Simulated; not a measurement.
**MgF2 (P4_2/mnm):Al_Mg, thermodynamic levels from a 72-atom cell**

Wanted: the transition levels of a substitutional impurity in MgF2 (P4_2/mnm), from a cell of 72 host atoms with 1 Mg taken out and 1 Al put in.

Main program and level: unnamed code; place-levels on PBEsol runs: charge-transition levels and formation energies with image-charge correction and potential alignment at the atomic sites; PAW set soft_1.

## (1) Starting point

The cell holds 72 atoms: 23 Mg, 48 F and 1 Al. Its edges and angles: a = 9.279 Å, b = 9.279 Å, c = 9.191 Å, α = 90.0°, β = 90.0°, γ = 90.0°. It derives from MgF2 (space group P4_2/mnm). Nearest the centre at fractional (0.500, 0.500, 0.667): Al68 at 0.00 Å, F15 at 1.99 Å, F71 at 1.99 Å, F28 at 2.00 Å, F54 at 2.00 Å, F34 at 2.00 Å, F48 at 2.00 Å, Mg62 at 3.06 Å.

Coordinates:

```xyz
72
Lattice="9.2787 0.0000 0.0000 0.0000 9.2787 0.0000 0.0000 0.0000 9.1909" Properties=species:S:1:pos:R:3 pbc="T T T"
Mg    2.3197    2.3197    1.5318
Mg    0.0000    0.0000    0.0000
F     3.2315    3.2315    0.0000
F     3.7276    0.9118    1.5318
F     1.4079    1.4079    0.0000
F     0.9118    3.7276    1.5318
Mg    2.3197    2.3197    4.5955
Mg    0.0000    0.0000    3.0636
F     3.2315    3.2315    3.0636
F     3.7276    0.9118    4.5955
F     1.4079    1.4079    3.0636
F     0.9118    3.7276    4.5955
Mg    2.3197    2.3197    7.6591
Mg    0.0000    0.0000    6.1273
F     3.2315    3.2315    6.1273
F     3.7276    0.9118    7.6591
F     1.4079    1.4079    6.1273
F     0.9118    3.7276    7.6591
Mg    2.3197    6.9591    1.5318
Mg    0.0000    4.6394    0.0000
F     3.2315    7.8709    0.0000
F     3.7276    5.5512    1.5318
F     1.4079    6.0472    0.0000
F     0.9118    8.3669    1.5318
Mg    2.3197    6.9591    4.5955
Mg    0.0000    4.6394    3.0636
F     3.2315    7.8709    3.0636
F     3.7276    5.5512    4.5955
F     1.4079    6.0472    3.0636
F     0.9118    8.3669    4.5955
Mg    2.3197    6.9591    7.6591
Mg    0.0000    4.6394    6.1273
F     3.2315    7.8709    6.1273
F     3.7276    5.5512    7.6591
F     1.4079    6.0472    6.1273
F     0.9118    8.3669    7.6591
Mg    6.9591    2.3197    1.5318
Mg    4.6394    0.0000    0.0000
F     7.8709    3.2315    0.0000
F     8.3669    0.9118    1.5318
F     6.0472    1.4079    0.0000
F     5.5512    3.7276    1.5318
Mg    6.9591    2.3197    4.5955
Mg    4.6394    0.0000    3.0636
F     7.8709    3.2315    3.0636
F     8.3669    0.9118    4.5955
F     6.0472    1.4079    3.0636
F     5.5512    3.7276    4.5955
Mg    6.9591    2.3197    7.6591
Mg    4.6394    0.0000    6.1273
F     7.8709    3.2315    6.1273
F     8.3669    0.9118    7.6591
F     6.0472    1.4079    6.1273
F     5.5512    3.7276    7.6591
Mg    6.9591    6.9591    1.5318
Mg    4.6394    4.6394    0.0000
F     7.8709    7.8709    0.0000
F     8.3669    5.5512    1.5318
F     6.0472    6.0472    0.0000
F     5.5512    8.3669    1.5318
Mg    6.9591    6.9591    4.5955
Mg    4.6394    4.6394    3.0636
F     7.8709    7.8709    3.0636
F     8.3669    5.5512    4.5955
F     6.0472    6.0472    3.0636
F     5.5512    8.3669    4.5955
Mg    6.9591    6.9591    7.6591
Al    4.6394    4.6394    6.1273
F     7.8709    7.8709    6.1273
F     8.3669    5.5512    7.6591
F     6.0472    6.0472    6.1273
F     5.5512    8.3669    7.6591
```

The host's dielectric constants go in as inputs: (2.03, 2.03, 2.06) for the electrons alone, (5.73, 5.73, 4.84) with the ions, from a response run on this crystal (DFPT, PBEsol) at that run's own cell.

The cell's shortest repeat is 9.2 Å.

## (2) The runs of each charge state

Levels follow from differences of total energies between charge states, each relaxed by itself.

Random displacements of about 0.05 Å break the site symmetry at the start, so that the relaxation can reach a distorted minimum if there is one. Forces are taken at one point at (¼, ¼, ¼). The cell holds 1 electron more than the neutral one, with a uniform background that keeps it neutral on the whole.

The sampling was tested on the host first: at the k-points planned (1x1x1 shifted 0.25 0.25 0.25) its energy lies 0.000 eV an atom from the dense-mesh value, under the bound of 0.02 eV set for this test; that bounds the host's error, not the defect's.

One state's input; the others differ in charge, spin, start and seed, and in occupations where the table says so.

The input, qm1.relax/input.yaml:

```yaml
crystal:
  lattice:
    - [4.63936861, 0.0, 0.0]
    - [0.0, 4.63936861, 0.0]
    - [0.0, 0.0, 3.06364118]
  atoms:
    - { symbol: Mg, position: [0.5, 0.5, 0.5] }
    - { symbol: Mg, position: [0.0, 0.0, 0.0] }
    - { symbol: F, position: [0.69653738, 0.69653738, 0.0] }
    - { symbol: F, position: [0.80346262, 0.19653738, 0.5] }
    - { symbol: F, position: [0.30346262, 0.30346262, 0.0] }
    - { symbol: F, position: [0.19653738, 0.80346262, 0.5] }
  supercell: [2, 2, 3]
  defects: [{ substitution: { at: 67, symbol: Al } }]
total_charge: -1
basis:
  ecutwfc: 420
  xc_grid: 2
hamiltonian:
  xc: pbesol
  pseudopotentials: { kind: paw, paw: { folder: soft_1 }, xc_functional: pbe }
kpoints:
  mp_grid: { grid: [1, 1, 1], shift: [0.25, 0.25, 0.25] }
scf:
  occupations: { method: fixed }
  max_iter: 80
output:
  forces: true
  charged_corrections: { epsilon: [2.03, 2.03, 2.06], static_epsilon: [5.73, 5.73, 4.84] }
relax:
  f_tol: 0.02
  max_steps: 80
  random_displacement: { amplitude: 0.05, seed: 3519 }
checkpoint:
  write: "../qm1.relax.run"
  compress: false
  write_wavefunctions: true
  write_every: 100000
```

Launch:

```
$ dft run input.yaml --threads 4 --pin off --max-ram 7536MiB --backend cpu --events-out ev --progress --plain --runs-dir out
```

The relaxed structure is kept and the sampling changed to a 2×2×2 shifted mesh.

The run of this state that the levels use, under PBEsol:

The input, qm1.point/input.yaml:

```yaml
crystal:
  checkpoint: "../qm1.relax.run"
  host: checkpoint
total_charge: -1
basis:
  ecutwfc: 420
  xc_grid: 2
hamiltonian:
  xc: pbesol
  pseudopotentials: { kind: paw, paw: { folder: soft_1 }, xc_functional: pbe }
kpoints:
  mp_grid: { grid: [2, 2, 2], shift: [0.5, 0.5, 0.5] }
scf:
  occupations: { method: fermi_dirac, width: 0.01 }
  max_iter: 80
output:
  forces: true
  eigenvalues: true
  charged_corrections:
    epsilon: [2.03, 2.03, 2.06]
    static_epsilon: [5.73, 5.73, 4.84]
    defect_position: [0.5, 0.5, 0.666667]
  eigenstates: { localisation: true }
  populations: true
  band_densities: [{ bands: [v1, v1] }, { bands: [c1, c1] }]
  write_density: true
  write_potential: true
  volumetric_format: npy
checkpoint:
  read: "../qm1.relax.run"
  write: "../qm1.point.run"
  compress: false
  write_wavefunctions: false
  write_every: 100000
```

Relaxations under PBEsol at one point at (¼, ¼, ¼); times on 4 threads of Arm Neoverse V2, shared host:

| charge | moment (μB) | occupations | outcome | steps | largest displacement against the far atoms (Å) | time |
| --- | --- | --- | --- | --- | --- | --- |
| −1 | 0 | fixed | converged | 10 | 0.16 | 99 s |
| 0 | 1 | fixed | converged | 7 | 0.17 | 2.2 min |
| +1 | 0 | fixed | converged | 6 | 0.18 | 62 s |

Single points under PBEsol at a 2×2×2 shifted mesh; times on 4 threads of Arm Neoverse V2, shared host:

| charge | moment (μB) | occupations | outcome | time |
| --- | --- | --- | --- | --- |
| −1 | 0 | fermi-dirac | converged | 28 s |
| 0 | 1 | fermi-dirac | converged | 2.9 min |
| +1 | 0 | fermi-dirac | converged | 64 s |

Distances (Å) from Al68 to the nearest atoms after relaxation with PBEsol:

| charge | moment (μB) | 1. | 2. | 3. | 4. | 5. | 6. |
| --- | --- | --- | --- | --- | --- | --- | --- |
| −1 | 0 | F 1.85 | F 1.85 | F 1.85 | F 1.85 | F 1.86 | F 1.86 |
| 0 | 1 | F 1.84 | F 1.84 | F 1.84 | F 1.84 | F 1.85 | F 1.85 |
| +1 | 0 | F 1.83 | F 1.83 | F 1.83 | F 1.83 | F 1.84 | F 1.84 |

## (3) place-levels, PBEsol

A charged cell interacts with its images and the background, and its potential has another zero than the host's. place-levels removes the first by a point-charge model, screened by the static dielectric constant since the ions have relaxed around the charge, and the second by comparing potentials at atoms far from the defect.

The host is a run of the defect-free crystal in the same cutoffs, grids and k-points, so that basis and sampling errors cancel in part in the differences. Its band edges come from a run of the primitive cell that searches the zone for them. The host is run in a cell of 18 atoms on a matching mesh. Chemical potentials are energies per atom of Mg (hcp) and Al (fcc), run with the same functional and cutoff.

The input, levels.point.yaml:

```yaml
host:
  run: host.point.run
  levels_from: { run: edges.point.run }
states: [qm1.point.run, q0_M1.point.run, qp1.point.run]
geometry_from:
  qm1.point.run: qm1.relax.run
  q0_M1.point.run: q0_M1.relax.run
  qp1.point.run: qp1.relax.run
  host.point.run: host.relax.run
chemical_potentials:
  Mg:
    energy: -1912.054729
    dataset: "<sha256 of the dataset>"
  Al:
    energy: -524.554572
    dataset: <sha256 of the dataset>
epsilon: [2.03, 2.03, 2.06]
static_epsilon: [5.73, 5.73, 4.84]
vertical:
  - { from: qm1.point.run, to: qm1.point_neutral.run }
  - { from: qp1.point.run, to: qp1.point_neutral.run }
```

Launch:

```
$ dft place-levels levels.point.yaml -- --threads 4 --pin off --max-ram 7536MiB
```

Numbers of over 12 decimals in the logs are rounded to 6 here.

The program printed:

```text
[... repeated set-up lines and file paths are left out, and long positions are rounded to six places ...]
(+1/0) 6.935 eV above the valence edge (+6.968 eV without the band-filling correction), in the conduction band
(0/-1) 6.960 eV above the valence edge (+7.505 eV without the band-filling correction), in the conduction band
formation energy of charge +1: -3.497 eV with the Fermi level at the valence edge
formation energy of charge 0: +3.438 eV with the Fermi level at the valence edge
formation energy of charge -1: +10.398 eV with the Fermi level at the valence edge
vertical -1 to 0: no energy, since no alignment is typed
  the change from vertical[0].from (qm1.point.run) to vertical[0].to (qm1.point_neutral.run): by its potential at epsilon [2.03, 2.03, 2.06] it stands at 0.500 0.499 0.667, with an rms radius of about 5.8 Å (3.2 3.2 3.6 Å across the planes of the cell's [...]
vertical +1 to 0: no energy, since no alignment is typed
  the change from vertical[1].from (qp1.point.run) to vertical[1].to (qp1.point_neutral.run): by its potential at epsilon [2.03, 2.03, 2.06] it stands at 0.500 0.501 0.667, with an rms radius of about 5.9 Å (3.2 3.2 3.8 Å across the planes of the cell's [...]
  edges by pbesol of host.levels_from (edges.point.run), its mesh sampled to repeats of 27.57 Å (the valence edge +0.099 eV and the conduction edge -0.585 eV from those of the host's own run), gap 6.887 eV; the host is sampled to repeats of 26.12 Å
  the defect's cells are sampled to repeats of 26.12 Å, like sampling
  charge +1: -83048.9744 eV with its correction of +0.359 eV, at epsilon [5.73, 5.73, 4.84], aligned at sites: -0.0478 eV, mean over 37 atomic sites at or beyond 4.60 Å from the defect at [0.5000, 0.5000, 0.6667], with +0.000000 for the charge's moments and [...]
  charge 0: +0.000 eV for its dipole among its images, +0.000 omitted
  charge -1: -83030.0914 eV with its correction of +0.204 eV, at epsilon [5.73, 5.73, 4.84], aligned at sites: +0.2032 eV, mean over 37 atomic sites at or beyond 4.60 Å from the defect at [0.5000, 0.5000, 0.6667], with +0.000000 for the charge's moments and [...]
  of states[2] (qp1.point.run): it parts from the run at its places by a charge that spreads by about 3.8 Å along one vector (1.6 Å or more is wide), by its potential at epsilon [2.03, 2.03, 2.06], taken for that of held ions (one typed too small widens it), [...]
  of states[1] (q0_M1.point.run): a band-filling correction moves a carrier to the host's band edge, which changes its energy by -0.032 eV
  of states[0] (qm1.point.run): it parts from the run at its places by a charge that spreads by about 3.6 Å along one vector (1.6 Å or more is wide), by its potential at epsilon [2.03, 2.03, 2.06], taken for that of held ions (one typed too small widens it), [...]
  of vertical[0].from (qm1.point.run): it parts from the run at its places by a charge that spreads by about 3.6 Å along one vector (1.6 Å or more is wide), by its potential at epsilon [2.03, 2.03, 2.06], taken for that of held ions (one typed too small [...]
  of vertical[1].from (qp1.point.run): it parts from the run at its places by a charge that spreads by about 3.8 Å along one vector (1.6 Å or more is wide), by its potential at epsilon [2.03, 2.03, 2.06], taken for that of held ions (one typed too small [...]
```

It took 0.3 s on 4 threads of Arm Neoverse V2, shared host.

Levels between the charges placed, in eV above the valence top:

|  | gap (eV) | (+1/0) | (0/−1) |
| --- | --- | --- | --- |
| PBEsol | 6.89 | 6.94 | 6.96 |

Corrections by state:

| charge | moment (μB) | image terms and alignment (eV) | band filling (eV) | ε used | over the lowest of its charge, as the program ranks them, band filling apart (eV) |
| --- | --- | --- | --- | --- | --- |
| +1 | 0.0 | 0.359 | - | principal values (4.84, 5.73, 5.73) | 0.000 |
| 0 | 1.0 | 0.000 | -0.032 | - | 0.000 |
| −1 | 0.0 | 0.204 | -0.578 | principal values (4.84, 5.73, 5.73) | 0.000 |

The charged structures listed were also run neutral, and place-levels reads from each pair, by the potential or the spins, how wide the charge is by which they differ; that can be the carrier of either run.

| charge | rms radius (Å) | spread where it is widest against the cell (Å) | wide from (Å) | reading |
| --- | --- | --- | --- | --- |
| +1 | 5.9 | 3.78 | 1.59 | wide |
| −1 | 5.8 | 3.64 | 1.59 | wide |

The neutral runs of these pairs need not share the spin of the lowest neutral state, and very wide values only mean spread over the cell.

From the program's caveats on the states, each cut to its opening words:

- charge +1: it parts from the run at its places by a charge that spreads by about 3.8 Å along one vector (1.6 Å or more is wide), by its potential at epsilon [2.03, 2.03, [...]
- charge 0 (1 μB): a band-filling correction moves a carrier to the host's band edge, which changes its energy by -0.032 eV
- charge −1: it parts from the run at its places by a charge that spreads by about 3.6 Å along one vector (1.6 Å or more is wide), by its potential at epsilon [2.03, 2.03, [...]
- charge −1: a band-filling correction moves a carrier to the host's band edge, which changes its energy by -0.578 eV
- charge −1: its alignment with the host at atomic sites is doubtful: the mean over the far sites moves by -0.0707 eV from their farther parts to their nearer, more than [...]

The host's formation energy from the elements is -3.531 eV per atom; it sets how far the chemical potentials can move.

Formation energies (eV), F-rich (Δμ(F) = 0.00 eV, Δμ(Mg) = -10.59 eV, Δμ(Al) = 0.00 eV):

| charge | Fermi level at the valence top | at the conduction bottom |
| --- | --- | --- |
| +1 | -14.09 | -7.20 |
| 0 | -7.15 | -7.15 |
| −1 | -0.19 | -7.08 |

Formation energies (eV), Mg-rich (Δμ(Mg) = 0.00 eV, Δμ(F) = -5.30 eV, Δμ(Al) = 0.00 eV):

| charge | Fermi level at the valence top | at the conduction bottom |
| --- | --- | --- |
| +1 | -3.50 | 3.39 |
| 0 | 3.44 | 3.44 |
| −1 | 10.40 | 3.51 |

## (4) The same at the relaxations' own k-points

The relaxations' own energies give the levels at their sampling, for comparison.

The input, levels.relax_mesh.yaml:

```yaml
host:
  run: host.relax.run
  levels_from: { run: edges.relax.run }
states: [qm1.relax.run, q0_M1.relax.run, qp1.relax.run]
chemical_potentials:
  Mg:
    energy: -1912.054729
    dataset: "<sha256 of the dataset>"
  Al:
    energy: -524.554572
    dataset: <sha256 of the dataset>
```

Launch:

```
$ dft place-levels levels.relax_mesh.yaml -- --threads 4 --pin off --max-ram 7536MiB
```

The program printed:

```text
[...]
formation energy of charge +1: -3.497 eV with the Fermi level at the valence edge
formation energy of charge 0: +3.438 eV with the Fermi level at the valence edge
formation energy of charge -1: +10.398 eV with the Fermi level at the valence edge
  edges by pbesol of host.levels_from (edges.relax.run), its mesh sampled to repeats of 27.57 Å (the valence edge +0.099 eV and the conduction edge -0.585 eV from those of the host's own run), gap 6.887 eV; the host is sampled to repeats of 13.06 Å
[... the lines on each state left out ...]
```

Elapsed: 0.11 s, on 4 threads.

Levels between neighbouring charges, in eV above the valence top:

|  | gap (eV) | (+1/0) | (0/−1) |
| --- | --- | --- | --- |
| one point at (¼, ¼, ¼) | 6.89 | 6.94 | 6.96 |
| a 2×2×2 shifted mesh | 6.89 | 6.94 | 6.96 |

Going from one point at (¼, ¼, ¼) to a 2×2×2 shifted mesh moves formation energies against the elements by up to 0.00 eV; band-filling terms, which differ between samplings, are in these energies.

## (5) What came out

```
gap of the host                                                          : 6.89 eV (PBEsol)
level (plus 1/0)                                                         : 6.94 eV above the valence top, past the conduction bottom (6.97 eV above the valence top without the band-filling term)
level (0/minus 1)                                                        : 6.96 eV above the valence top, past the conduction bottom (7.51 eV above the valence top without the band-filling term)
lowest of the charges placed, just above the valence top (0.02 eV)       : +1
lowest of the charges placed, just below the conduction bottom (0.02 eV) : +1
lowest formation energy at mid-gap of the charges run, F-rich            : -10.65 eV
lowest formation energy at mid-gap of the charges run, Mg-rich           : -0.05 eV
```

**Reading.** Of the charges placed (−1, 0 and +1), +1 is the lowest from 0.02 eV above the valence top to 0.02 eV below the conduction bottom, a gap of 6.89 eV. Charges above +1 were not placed, so these runs say nothing of levels that involve them. States placed: +1 at 0 μB; 0 at 1 μB; −1 at 0 μB. Other spin states or structures, where not listed, weren't placed. The program finds carriers beyond a band edge of the host and adds a band-filling term at charge −1 (-0.58 eV) and 0 (-0.03 eV); steps to such a charge show no bound level, and a defect level inside a band would be read the same way. Al is taken at its element; compounds, which aren't counted here, bound the chemical potentials and would shift these formation energies. The lowest formation energy (F-rich) is negative across the gap, so the defect would form by itself: these chemical potentials lie beyond what competing compounds allow, or the host is unstable against it. Going from one point at (¼, ¼, ¼) to a 2×2×2 shifted mesh moves formation energies against the elements by up to 0.00 eV; band-filling terms, which differ between samplings, are in these energies. The program doubts the alignment of potentials for at least one state, a sign that the cell is small. Keep in mind: PBEsol makes the gap too small and tends to spread out bound carriers; where a gas molecule sets a chemical potential or the host's formation energy, its binding is uncorrected.

[Logs are printed without paths, hosts, clocks, repeated set-up lines and the standing remarks that a program may print on its own settings, such as how far it seeks lower states.]

[Hosts, paths, dates, database ids (printed as entryN), source tags and the programs' standing remarks are cut or masked in the printed files.]

[Where a table of states has a column of steps, it counts the stored structures, which are thinned; the runs took as many ionic steps or more.]

[A defect's name tells the site on which it was built; relaxed atoms can leave that site.]

[For some hosts the program warned that the k-mesh of the response run may be too coarse for force constants and the static dielectric constant; such warnings are not shown here.]
